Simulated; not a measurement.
## The vacancy V_O (site 1) in ZrO2 (P2_1/c) at charge +1

Aim: the structure, spin and electronic states of V_O (site 1) in ZrO2 (P2_1/c) with charge +1. The model is a cell of 96 host atoms with 1 O taken out.

Program: an electronic-structure code. Level of theory: plane-wave PAW DFT, r2SCAN; relaxation and single points of a defect supercell at fixed charge in a uniform background. Results are calculated unless marked as measured.

## (1) The starting structure

The cell holds 95 atoms: 32 Zr and 63 O. Cell: a = 10.304 Å, b = 10.454 Å, c = 10.658 Å, α = 90.0°, β = 99.4°, γ = 90.0°. It derives from ZrO2 (space group P2_1/c). Nearest the centre at fractional (0.465, 0.417, 0.578): Zr14 at 2.05 Å, Zr87 at 2.07 Å, Zr1 at 2.16 Å, O10 at 2.55 Å, O76 at 2.58 Å, O11 at 2.80 Å, O23 at 2.80 Å, O65 at 2.85 Å. The cell carries charge +1.

Known beforehand: the electronic dielectric constant, principal values (4.99, 5.46, 5.48), and the static one, principal values (17.55, 22.75, 24.92), computed on the host (DFPT, PBEsol, on the r2SCAN cell), and a cell off the functional's own equilibrium shifts the ionic part.

The cell's shortest repeat is 10.3 Å.

Spin is on, and the cell's moment is fixed at 1 μB.

## (2) Geometry, r2SCAN

Each atom starts 0.05 Å or so off its site in a random direction. Forces are taken at one point at (¼, ¼, ¼). The cell holds 1 electron fewer than the neutral one, with a uniform background that keeps it neutral on the whole. The electron count is odd, so at least one spin is unpaired; this run locks the moment at 1 μB.

The input, qp1_M1.relax/input.yaml:

```yaml
crystal:
  lattice:
    - [5.15224356, 0.0, 0.00176417]
    - [0.0, 5.22701853, 0.0]
    - [-0.87177064, 0.0, 5.25741753]
  atoms:
    - { symbol: Zr, position: [0.7238563, 0.95788826, 0.79024022] }
    - { symbol: Zr, position: [0.7238563, 0.54211174, 0.29024022] }
    - { symbol: Zr, position: [0.2761437, 0.45788826, 0.70975978] }
    - { symbol: Zr, position: [0.2761437, 0.04211174, 0.20975978] }
    - { symbol: O, position: [0.06920479, 0.16631108, 0.84402479] }
    - { symbol: O, position: [0.06920479, 0.33368892, 0.34402479] }
    - { symbol: O, position: [0.55039684, 0.25737204, 0.0220931] }
    - { symbol: O, position: [0.44960316, 0.75737204, 0.4779069] }
    - { symbol: O, position: [0.55039684, 0.24262796, 0.5220931] }
    - { symbol: O, position: [0.44960316, 0.74262796, 0.9779069] }
    - { symbol: O, position: [0.93079521, 0.66631108, 0.65597521] }
    - { symbol: O, position: [0.93079521, 0.83368892, 0.15597521] }
  supercell: [2, 2, 2]
  defects: [{ vacancy: 23 }]
total_charge: 1
basis:
  ecutwfc: 500
  xc_grid: 2
hamiltonian:
  xc: r2scan
  pseudopotentials: { kind: paw, paw: { folder: soft_1 } }
kpoints:
  mp_grid: { grid: [1, 1, 1], shift: [0.25, 0.25, 0.25] }
magnetization:
  spin_polarized: true
  initial_magnetization: 1
  spin_locking: { lock_magnetization: hard }
scf:
  occupations: { method: fixed }
  max_iter: 60
output:
  forces: true
  charged_corrections:
    epsilon: [[5.41, 0.0, 0.17], [0.0, 5.46, 0.0], [0.17, 0.0, 5.06]]
    static_epsilon: [[24.57, 0.0, 1.56], [0.0, 22.75, 0.0], [1.56, 0.0, 17.9]]
relax:
  f_tol: 0.02
  max_steps: 80
  random_displacement: { amplitude: 0.05, seed: 5257 }
checkpoint:
  write: "../qp1_M1.relax.run"
  compress: false
  write_wavefunctions: true
  write_every: 100000
```

Started as:

```
dft run input.yaml --threads 8 --pin off --max-ram 15073MiB --backend cpu --events-out ev --progress --plain --runs-dir out
```

Numbers of over 12 decimals in the logs are rounded to 6 here.

Output:

```text
[... repeated set-up lines and file paths are left out, and long positions are rounded to six places ...]
Warning: This run holds its total moment fixed (magnetization.spin_locking.lock_magnetization: hard) and mixes its density by anderson or broyden (scf.mixing.algorithm, typed or taken by auto). [...]
Engine: dft, aarch64-unknown-linux-gnu
Pseudopotentials: kind: paw
Pseudopotential: Zr, paw, valence charge 12, recommended cutoff 500 eV (meta_gga), soft_1/Zr.paw
Pseudopotential: O, paw, valence charge 6, recommended cutoff 500 eV (meta_gga), soft_1/O.paw
Functional definition: r2SCAN
  parameter k0 = 0.174
  parameter k1 = 0.065
  parameter a1 = 4.9479
  exchange = r2scan_x(k0 = k0, k1 = k1, a1 = a1)
  correlation = r2scan_c
Crystal: 95 atoms, lattice volume = 1132.759 Å³
Basis set: ecut = 500 eV, 28759 PW (Γ), exchange–correlation on 160×160×160 points (8 copies of the dense FFT grid, shifted against one another)
Bands: 476, of which v1, the nominal top of the filled ones, is band 381 counted from 1 (380 counted from 0)
Symmetry: 1 space group operations
k-points: 1
Non-local potential: Zr, projectors of the file, l = 0: 3, l = 1: 2, l = 2: 2, l = 3: 1
Non-local potential: O, projectors of the file, l = 0: 2, l = 1: 2, l = 2: 1
PAW form: soft (Blöchl's): semilocal exchange-correlation on the pseudo side does not see the compensation charge
PAW frozen core: Zr, regenerated for the run's functional (the file was generated under x = pbe(κ = 0.804, μ = 0.219515), c = pbe(β = 0.066725))
PAW frozen core: O, regenerated for the run's functional (the file was generated under x = pbe(κ = 0.804, μ = 0.219515), c = pbe(β = 0.066725))
PAW one-centre angular grid: Zr, 590 points (default); XC on 160 Gauss nodes
PAW one-centre angular grid: O, 302 points (default); XC on 160 Gauss nodes
Initial density: superposition of atomic densities (chi_scale 0.1, normalization cell, long waves kept (reshape's long-wave potential 0.30 eV rms))
Starting moments: Σ|m| = 1 μB on 95 of 95 sites
Initial wavefunctions: pseudopotential atomic-orbital guess
Functional: x = r2scan, c = r2scan; τ floored in thin density (d = 2e-4 eV/Å³)
SCF iter   1: F=—  HF=-170258.670550 eV  |F-HF|=—  |Δ(HF+E_count)|=         —  Δρ=3.17e-2 (↑3.10e-2 ↓3.17e-2)  dr2=4.52e1  dr2_τ=2.09e0  dr2_m=7.68e-2  M=1.000 μB ∫|m|=1.086 μB  β_m=1.20  ethr=3.10e-3  ⟨swp⟩=5.0  Hψ=2606  notcnv=0  defer=184
preconditioner: auto → Resta (q_TF=auto, 2.553 Å⁻¹)  ε∞=5.1  [insulator: Δε(μ)=1.579 eV  Ē_g=12.253 eV  n_scr=316 (ndim 8)  ℏωp=24.8 eV  f_vac=0.000  ε∞_Penn≈5.1]
spin=Collinear: Resta preconditioning applied to the charge; magnetization (m = ρ↑ − ρ↓) channel mixes plain (no charge-response kernel on spin).
SCF iter   2: F=—  HF=-170258.888681 eV  |F-HF|=—  |Δ(HF+E_count)|=   2.18e-1  Δρ=2.18e-2 (↑2.18e-2 ↓2.18e-2)  dr2=1.99e1  dr2_τ=2.87e-1  dr2_m=1.38e-3  M=1.000 μB ∫|m|=1.109 μB  β_m=1.20  ethr=3.10e-3  ⟨swp⟩=4.0  Hψ=1626  notcnv=0  defer=182  κ⁻¹=1.0e0(r=1)
SCF iter   3: F=—  HF=-170261.855517 eV  |F-HF|=—  |Δ(HF+E_count)|=    2.97e0  Δρ=1.31e-2 (↑1.31e-2 ↓1.31e-2)  dr2=6.11e0  dr2_τ=9.02e-2  dr2_m=1.25e-3  M=1.000 μB ∫|m|=1.069 μB  β_m=1.20  ethr=2.62e-3  ⟨swp⟩=3.0  Hψ=1403  notcnv=0  defer=186  κ⁻¹=1.2e-1(r=2)
SCF iter   4: F=—  HF=-170262.476237 eV  |F-HF|=—  |Δ(HF+E_count)|=   6.21e-1  Δρ=5.93e-3 (↑5.93e-3 ↓5.91e-3)  dr2=1.31e0  dr2_τ=2.02e-2  dr2_m=6.68e-4  M=1.000 μB ∫|m|=1.065 μB  β_m=1.20  ethr=8.04e-4  ⟨swp⟩=4.0  Hψ=1281  notcnv=0  defer=187  κ⁻¹=3.0e-2(r=3)
SCF iter   5: F=—  HF=-170262.455450 eV  |F-HF|=—  |Δ(HF+E_count)|=   2.08e-2  Δρ=1.96e-3 (↑1.95e-3 ↓1.96e-3)  dr2=1.24e-1  dr2_τ=2.46e-3  dr2_m=3.59e-4  M=1.000 μB ∫|m|=1.054 μB  β_m=1.20  ethr=1.72e-4  ⟨swp⟩=3.0  Hψ=1157  notcnv=0  defer=187  κ⁻¹=1.2e-3(r=4)
SCF iter   6: F=—  HF=-170262.497599 eV  |F-HF|=—  |Δ(HF+E_count)|=   4.21e-2  Δρ=1.17e-3 (↑1.17e-3 ↓1.17e-3)  dr2=4.16e-2  dr2_τ=8.44e-4  dr2_m=3.81e-4  M=1.000 μB ∫|m|=1.057 μB  β_m=1.20  ethr=1.63e-5  ⟨swp⟩=3.0  Hψ=904  notcnv=0  defer=187  κ⁻¹=8.0e-4(r=5)
SCF iter   7: F=—  HF=-170262.514901 eV  |F-HF|=—  |Δ(HF+E_count)|=   1.73e-2  Δρ=3.43e-4 (↑3.43e-4 ↓3.34e-4)  dr2=4.30e-3  dr2_τ=8.20e-5  dr2_m=2.29e-5  M=1.000 μB ∫|m|=1.055 μB  β_m=1.20  ethr=5.46e-6  ⟨swp⟩=3.5  Hψ=1626  notcnv=0  defer=187  κ⁻¹=8.6e-5(r=6)
SCF iter   8: F=—  HF=-170262.514066 eV  |F-HF|=—  |Δ(HF+E_count)|=   8.35e-4  Δρ=2.05e-4 (↑2.00e-4 ↓2.05e-4)  dr2=1.28e-3  dr2_τ=3.09e-5  dr2_m=4.75e-6  M=1.000 μB ∫|m|=1.055 μB  β_m=1.20  ethr=5.65e-7  ⟨swp⟩=2.5  Hψ=1212  notcnv=0  defer=187  κ⁻¹=3.2e-5(r=7)
SCF iter   9: F=—  HF=-170262.514817 eV  |F-HF|=—  |Δ(HF+E_count)|=   7.51e-4  Δρ=8.74e-5 (↑8.74e-5 ↓8.37e-5)  dr2=1.97e-4  dr2_τ=6.28e-6  dr2_m=1.10e-6  M=1.000 μB ∫|m|=1.055 μB  β_m=1.20  ethr=1.68e-7  ⟨swp⟩=2.0  Hψ=1470  notcnv=0  defer=187  κ⁻¹=5.8e-6(r=8)
SCF iter  10: F=—  HF=-170262.514959 eV  |F-HF|=—  |Δ(HF+E_count)|=   1.42e-4  Δρ=3.93e-5 (↑3.78e-5 ↓3.93e-5)  dr2=4.39e-5  dr2_τ=1.15e-6  dr2_m=2.98e-7  M=1.000 μB ∫|m|=1.055 μB  β_m=1.20  ethr=2.59e-8  ⟨swp⟩=2.0  Hψ=1307  notcnv=0  defer=187  κ⁻¹=1.8e-6(r=8)
SCF iter  11: F=—  HF=-170262.514978 eV  |F-HF|=—  |Δ(HF+E_count)|=   1.90e-5  Δρ=1.86e-5 (↑1.86e-5 ↓1.84e-5)  dr2=1.20e-5  dr2_τ=2.08e-7  dr2_m=1.13e-7  M=1.000 μB ∫|m|=1.055 μB  β_m=1.20  ethr=1.31e-9  ⟨swp⟩=3.5  Hψ=2483  notcnv=0  κ⁻¹=2.0e-6(r=8)
SCF iter  12: F=-170262.514984 eV  HF=-170262.514983 eV  |F-HF|=1.20e-6  |Δ(HF+E_count)|=   4.57e-6  Δρ=6.98e-6 (↑6.98e-6 ↓6.79e-6)  dr2=1.38e-6  dr2_τ=4.11e-8  dr2_m=8.21e-9  M=1.000 μB ∫|m|=1.055 μB  ethr=1.31e-9  ⟨swp⟩=3.0  Hψ=2481  notcnv=0
SCF 1 converged in 12 iterations: F = -170262.514984 eV  dr2 = 1.38e-6
  greatest PAW one-centre occupation: 1.005 electrons in one spin orbital (limit 2), on the Zr atom at site 50 (counted from 0), in its partial waves of l = 0
relax step   1: F+E_penalty+E_count = -170262.51498379 eV  Δ(F+E_penalty+E_count) = +0.000e0 eV  max|allowed force component| = 2.741e0 eV/Å  Δτ_max = 0.0000 Å  (12 SCF iters, dr2 threshold 1.00e-5 eV, accepted)
[... the SCF cycles and remarks between the steps are left out from here to the last step ...]
relax step   2: F+E_penalty+E_count = -170264.46075223 eV  Δ(F+E_penalty+E_count) = -1.946e0 eV  max|allowed force component| = 1.945e0 eV/Å  Δτ_max = 0.1965 Å  (8 SCF iters, dr2 threshold 1.00e-4 eV, accepted)
relax step   3: F+E_penalty+E_count = -170265.16980681 eV  Δ(F+E_penalty+E_count) = -7.091e-1 eV  max|allowed force component| = 1.292e-1 eV/Å  Δτ_max = 0.0780 Å  (7 SCF iters, dr2 threshold 1.00e-4 eV, accepted)
relax step   4: F+E_penalty+E_count = -170265.17954585 eV  Δ(F+E_penalty+E_count) = -9.739e-3 eV  max|allowed force component| = 5.490e-2 eV/Å  Δτ_max = 0.0547 Å  (8 SCF iters, dr2 threshold 1.04e-6 eV, accepted)
relax step   5: F+E_penalty+E_count = -170265.18002076 eV  Δ(F+E_penalty+E_count) = -4.749e-4 eV  max|allowed force component| = 3.962e-2 eV/Å  Δτ_max = 0.0272 Å  (8 SCF iters, accepted)
SCF iter   1: F=—  HF=-170265.181438 eV  |F-HF|=—  |Δ(HF+E_count)|=         —  Δρ=1.07e-4 (↑1.02e-4 ↓1.07e-4)  dr2=3.14e-4  dr2_τ=2.47e-3  dr2_m=2.31e-6  M=1.000 μB ∫|m|=1.050 μB  β_m=1.20  ethr=4.27e-7  ⟨swp⟩=5.0  Hψ=2249  notcnv=0  defer=187
SCF iter   2: F=—  HF=-170265.182153 eV  |F-HF|=—  |Δ(HF+E_count)|=   7.14e-4  Δρ=7.35e-5 (↑7.34e-5 ↓7.35e-5)  dr2=1.76e-4  dr2_τ=3.24e-6  dr2_m=6.37e-8  M=1.000 μB ∫|m|=1.050 μB  β_m=1.20  ethr=4.12e-8  ⟨swp⟩=2.0  Hψ=1779  notcnv=0  defer=187  κ⁻¹=1.0e0(r=1)
SCF iter   3: F=—  HF=-170265.182131 eV  |F-HF|=—  |Δ(HF+E_count)|=   2.20e-5  Δρ=4.37e-5 (↑4.37e-5 ↓4.37e-5)  dr2=6.17e-5  dr2_τ=1.17e-6  dr2_m=2.24e-8  M=1.000 μB ∫|m|=1.050 μB  β_m=1.20  ethr=2.32e-8  ⟨swp⟩=2.0  Hψ=991  notcnv=0  defer=183  κ⁻¹=1.3e-2(r=2)
SCF iter   4: F=—  HF=-170265.180344 eV  |F-HF|=—  |Δ(HF+E_count)|=   1.79e-3  Δρ=1.26e-5 (↑1.23e-5 ↓1.26e-5)  dr2=4.95e-6  dr2_τ=8.83e-8  dr2_m=7.19e-9  M=1.000 μB ∫|m|=1.050 μB  β_m=1.20  ethr=8.11e-9  ⟨swp⟩=2.0  Hψ=1529  notcnv=0  defer=183  κ⁻¹=5.8e-4(r=3)
SCF iter   5: F=—  HF=-170265.180345 eV  |F-HF|=—  |Δ(HF+E_count)|=   1.57e-6  Δρ=6.92e-6 (↑6.92e-6 ↓6.81e-6)  dr2=1.33e-6  dr2_τ=2.22e-8  dr2_m=2.08e-9  M=1.000 μB ∫|m|=1.050 μB  β_m=1.20  ethr=6.51e-10  ⟨swp⟩=2.0  Hψ=1209  notcnv=0  defer=183  κ⁻¹=1.7e-4(r=4)
SCF iter   6: F=—  HF=-170265.180346 eV  |F-HF|=—  |Δ(HF+E_count)|=   4.48e-7  Δρ=2.68e-6 (↑2.61e-6 ↓2.68e-6)  dr2=1.76e-7  dr2_τ=3.82e-9  dr2_m=1.45e-9  M=1.000 μB ∫|m|=1.050 μB  β_m=1.20  ethr=1.75e-10  ⟨swp⟩=2.5  Hψ=1371  notcnv=0  defer=183  κ⁻¹=3.9e-5(r=5)
SCF iter   7: F=-170265.180346 eV  HF=-170265.180346 eV  |F-HF|=2.94e-8  |Δ(HF+E_count)|=   9.21e-8  Δρ=1.23e-6 (↑1.23e-6 ↓1.21e-6)  dr2=3.96e-8  dr2_τ=1.02e-9  dr2_m=1.49e-10  M=1.000 μB ∫|m|=1.050 μB  ethr=1.31e-11  ⟨swp⟩=3.5  Hψ=2482  notcnv=0
SCF 6 converged in 7 iterations: F = -170265.180346 eV  dr2 = 3.96e-8
relax step   6: F+E_penalty+E_count = -170265.18034583 eV  Δ(F+E_penalty+E_count) = -3.251e-4 eV  max|allowed force component| = 5.817e-3 eV/Å  Δτ_max = 0.0128 Å  (7 SCF iters, accepted)
NSCF: frozen V_eff on 1 k-points
the band table was solved once a step of the walk had ended and its energy, with any forces and stress, was formed, with the checks that follow a solve (4015 applications of the Hamiltonian). They found nothing against the state; [...]
iter 1 solved again at ethr=5.23e-12 eV; its pass at ethr=3.10e-3 eV (dr2=3.98e-8 eV) is discarded
SCF iter   1: F=—  HF=-170265.180346 eV  |F-HF|=—  |Δ(HF+E_count)|=         —  Δρ=1.23e-6 (↑1.23e-6 ↓1.21e-6)  dr2=3.97e-8  dr2_τ=1.02e-9  dr2_m=1.49e-10  M=1.000 μB ∫|m|=1.050 μB  β_m=1.20  ethr=5.23e-12  ⟨swp⟩=1.0  Hψ=2644  notcnv=0
SCF iter   2: F=-170265.180346 eV  HF=-170265.180346 eV  |F-HF|=1.85e-8  |Δ(HF+E_count)|=   1.57e-8  Δρ=9.16e-7 (↑9.06e-7 ↓9.16e-7)  dr2=2.27e-8  dr2_τ=5.40e-10  dr2_m=8.50e-12  M=1.000 μB ∫|m|=1.050 μB  ethr=5.21e-12  ⟨swp⟩=2.5  Hψ=1721  notcnv=0
SCF 7 converged in 2 iterations: F = -170265.180346 eV  dr2 = 2.27e-8
NSCF: frozen V_eff on 1 k-points
the band table was solved once a step of the walk had ended and its energy, with any forces and stress, was formed, with the checks that follow a solve (2698 applications of the Hamiltonian). They found nothing against the state; [...]
SCF converged after 2 iterations
Stability not checked: this state was not tested for a lower state beside it, because the mixer in use, unlike msr1, does not test its closes by its own steps (another_mixer; see scf.mixing.algorithm and scf.lower_state_search)
Magnetization: 1.0000 μB (381.0000 up, 380.0000 down)
Absolute magnetization: 1.0570 μB (∫|ρ↑−ρ↓|, with the PAW one-centre terms)
Spin contamination: 0.0018 ħ² per cell (⟨S²⟩ above its minimum at these occupations)
Per-site moments (μB) at R_I (Å): [(0.058741, 0.844658), (0.000926709, 0.846759), (0.00191453, 0.847364), [... 92 left out ...]
Free energy (F): -170265.180346 eV
Harris-Foulkes:  -170265.180346 eV  (|F-HF|=1.85e-8)
Internal energy: -170265.180346 eV  (E = F + TS)
E sigma→0 (E₀):  -170265.180346 eV
Fermi energy:    12.486154 (↑ 12.486154, ↓ 9.860668) eV
--- Per-component energies (eV) ---
  E_band       = -3722.507494
  E_kinetic    = 20845.797928
  E_local      = -40198.441849  (includes V_loc(G=0)·N_el)
  E_nonlocal   = 5542.368773
  E_hartree    = 14074.966404
  E_xc         = -9303.580066
  E_vxc        = -12995.066609  (∫ρ·V_xc dr)
  E_paw        = -105751.865223  (= ΣΔE_a)
  E_vpaw       = -5861.136324  (= ΣTr[D̂ρ^β])
  E_aug_tail   = 0.016743  (compensation charges beyond the density's cutoff)
  E_vtau       = 794.022485  (kinetic-family band-sum trace: ∫τ·v_τ [+ j·A + Jᵃ·Aᵃ] dr)
  E_ewald      = -55467.159027
  E_core_change = -7.284029  (= ΣΔE_core)
  E_smearing   = -0.000000  (= −TS)
  E_closure    = 0.000000  (closes the sum)
  E_deformation_potential = 20.043298  (in the stress; not in F)
  Σ components = -170265.180346   (vs F -170265.180346, Δ=0.00e0)
--- Forces (eV/Å), atoms counted from 1 ---
  atom   1  Zr     0.00187122    -0.00431845     0.00523547
  atom   2  Zr    -0.00134189    -0.00013434     0.00580235
  [... 7 atoms left out ...]
  atom  10  O     -0.00572369    -0.00145896     0.00044592
  atom  11  O      0.00142344    -0.00148998    -0.00298623
  [... 2 atoms left out ...]
  atom  14  Zr    -0.00108579     0.00321761    -0.00456670
  [... 8 atoms left out ...]
  atom  23  O     -0.00112607    -0.00166051     0.00361753
  [... 41 atoms left out ...]
  atom  65  O      0.00102024    -0.00123687     0.00128305
  [... 1 atom left out ...]
  atom  67  O      0.00076558    -0.00125396     0.00138413
  [... 8 atoms left out ...]
  atom  76  O      0.00304486     0.00126150    -0.00153309
  [... 10 atoms left out ...]
  atom  87  Zr    -0.00297161     0.00264380    -0.00490197
  [... 1 atom left out ...]
  atom  89  O     -0.00199257     0.00259300     0.00194929
  [... 6 atoms left out ...]
  max |Σ_I F_I| component: 2.03e-3 eV/Å
--- Charged-cell corrections in eV (Makov–Payne, q = +1.000 e, ε = [[24.570, 0.000, 1.560], [0.000, 22.750, 0.000], [1.560, 0.000, 17.900]]) ---
  F (periodic)     = -170265.180346  (uncorrected; the corrections below are reported, never added to it)
  E_corr1          = +0.090423  (monopole, q²α_M/2ε̄L, of the cell on which ε is isotropic)
  F Makov-Payne    = -170265.089923  (F + E_corr1; no measured alignment; for a localised charge, not one spread in a band: unchecked)
  no potential alignment in this run, which stands beside a crystal: run the host's input off dft write-host-input, and read the two finished runs by dft place-levels (neither reads a slab, a wire or a sheet, whose cell leaves a vacuum)
--- Band table (eV) ---
  k-point 0 ↑: bands = ["-39.1957", "-39.1075", "-39.0973", "-39.0793", [... 468 left out ...] "17.3140", "17.3558", "17.3945", "17.4106"]
  k-point 0 ↓: bands = ["-39.1281", "-39.1034", "-39.0823", "-39.0556", [... 468 left out ...] "17.3423", "17.3713", "17.4073", "17.4237"]
--- Relaxed structure (6 steps of the walk, 6 accepted, 0 SCFs on fresh bases) ---
  F+E_penalty+E_count = -170265.18034583 eV   max|allowed force component| = 5.817e-3 eV/Å
  atoms:
    - { symbol: Zr, position: [0.359740, 0.483759, 0.389691] }
    - { symbol: Zr, position: [0.361392, 0.270418, 0.145880] }
    [... 7 atoms left out ...]
    - { symbol: O, position: [0.242715, 0.370894, 0.494783] }
    - { symbol: O, position: [0.465425, 0.334718, 0.332422] }
    [... 2 atoms left out ...]
    - { symbol: Zr, position: [0.356453, 0.263984, 0.649220] }
    [... 8 atoms left out ...]
    - { symbol: O, position: [0.468850, 0.343806, 0.816811] }
    [... 41 atoms left out ...]
    - { symbol: O, position: [0.534333, 0.172981, 0.666904] }
    [... 1 atom left out ...]
    - { symbol: O, position: [0.724895, 0.380339, 0.738171] }
    [... 8 atoms left out ...]
    - { symbol: O, position: [0.534574, 0.580184, 0.429730] }
    [... 10 atoms left out ...]
    - { symbol: Zr, position: [0.646797, 0.525056, 0.607082] }
    [... 1 atom left out ...]
    - { symbol: O, position: [0.531265, 0.657879, 0.675718] }
    [... 6 atoms left out ...]
```

The job ended after 7.8 min (8 threads of Arm Neoverse V1, shared host; peak memory 7.7 GiB; 58 min of CPU time).

Step by step:

```csv
step,energy less that of the first step (eV),largest force component (eV/Å)
1,0.0000,2.7406
2,-1.9458,1.9450
3,-2.6548,0.1292
4,-2.6646,0.0549
5,-2.6650,0.0396
6,-2.6654,0.0058
```

The atoms that moved most (Å, from the sites as typed, ahead of the random displacement, the mean shift of all atoms taken out):

```csv
atom,dx,dy,dz,length
O10,0.175,-0.007,0.055,0.183
O23,0.055,0.109,-0.124,0.174
O89,-0.041,-0.096,0.033,0.109
Zr14,-0.063,-0.076,0.037,0.106
Zr87,0.086,0.040,0.017,0.096
O65,0.006,0.062,-0.060,0.087
O76,-0.014,-0.033,0.075,0.083
Zr1,-0.013,0.048,-0.063,0.081
```

The largest force component ends at 0.0058 eV/Å, within the tolerance of 0.02 eV/Å. The energy fell by 2.67 eV, counted from the randomly displaced start.

The atoms nearest to the centre after the run:

```csv
atom,distance (Å)
Zr14,2.161
Zr87,2.163
Zr1,2.234
O10,2.370
O76,2.508
O23,2.652
O11,2.755
O89,2.768
O65,2.772
```

(Continued in part 2 of 2.)

[Logs are printed without paths, hosts, clocks, repeated set-up lines and the standing remarks that a program may print on its own settings, such as how far it seeks lower states.]

[Hosts, paths, dates, database ids (printed as entryN), source tags and the programs' standing remarks are cut or masked in the printed files.]

[A defect's name tells the site on which it was built; relaxed atoms can leave that site.]

[For some hosts the program warned that the k-mesh of the response run may be too coarse for force constants and the static dielectric constant; such warnings are not shown here.]
